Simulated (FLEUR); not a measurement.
```
! title: Collinear magnetic orders of TiSe2 with FLEUR
! method: PBE with U = 3 eV on Ti d; all-electron FLAPW, Dirac cores, scalar-relativistic bands
! program: FLEUR MaX-R8.1
! settings of one run: kmax 3.6 1/bohr, gmax 10.8 1/bohr, muffin tin radii Ti: 2.35, Se: 2.35 bohr, lmax Ti: [8, 6], Se: [8, 6], hist occupations, smearing width 0.05 eV, mixer Anderson, mixing 0.05, max iterations 120, stop 0.0001 me/bohr³, collinear spin, 8×8×4 k-mesh, double counting FLL, mesh matched on, starting moments 1 0 0 μB
! cost: 4 runs, 6.6 min in all on 4 MPI ranks of Intel Xeon Platinum 8488C (Sapphire Rapids), shared host (the runs of this entry)
! lowest state found: non-magnetic (initial no spin polarisation)
! largest site spin moment: 0 μB
CELL_PARAMETERS angstrom
3.53600 0.00000 0.00000
-1.76800 3.06227 0.00000
0.00000 0.00000 6.00400
ATOMIC_POSITIONS crystal
Ti 0.00000 0.00000 0.00000
Se 0.33333 0.66667 0.25520
Se 0.66667 0.33333 0.74480
```

[Logs and program files are shortened in this print: banners, set-up blocks, solver, clock and traceback lines can be left out without a mark of their own.]

[Logs are printed without paths, hosts, clocks, repeated set-up lines and the standing remarks that a program may print on its own settings, such as how far it seeks lower states.]

[Hosts, paths, dates, database ids (printed as entryN), source tags and the programs' standing remarks are cut or masked in the printed files.]

[Where a cell is said to come from a database of computed structures, the database is the Materials Project.]
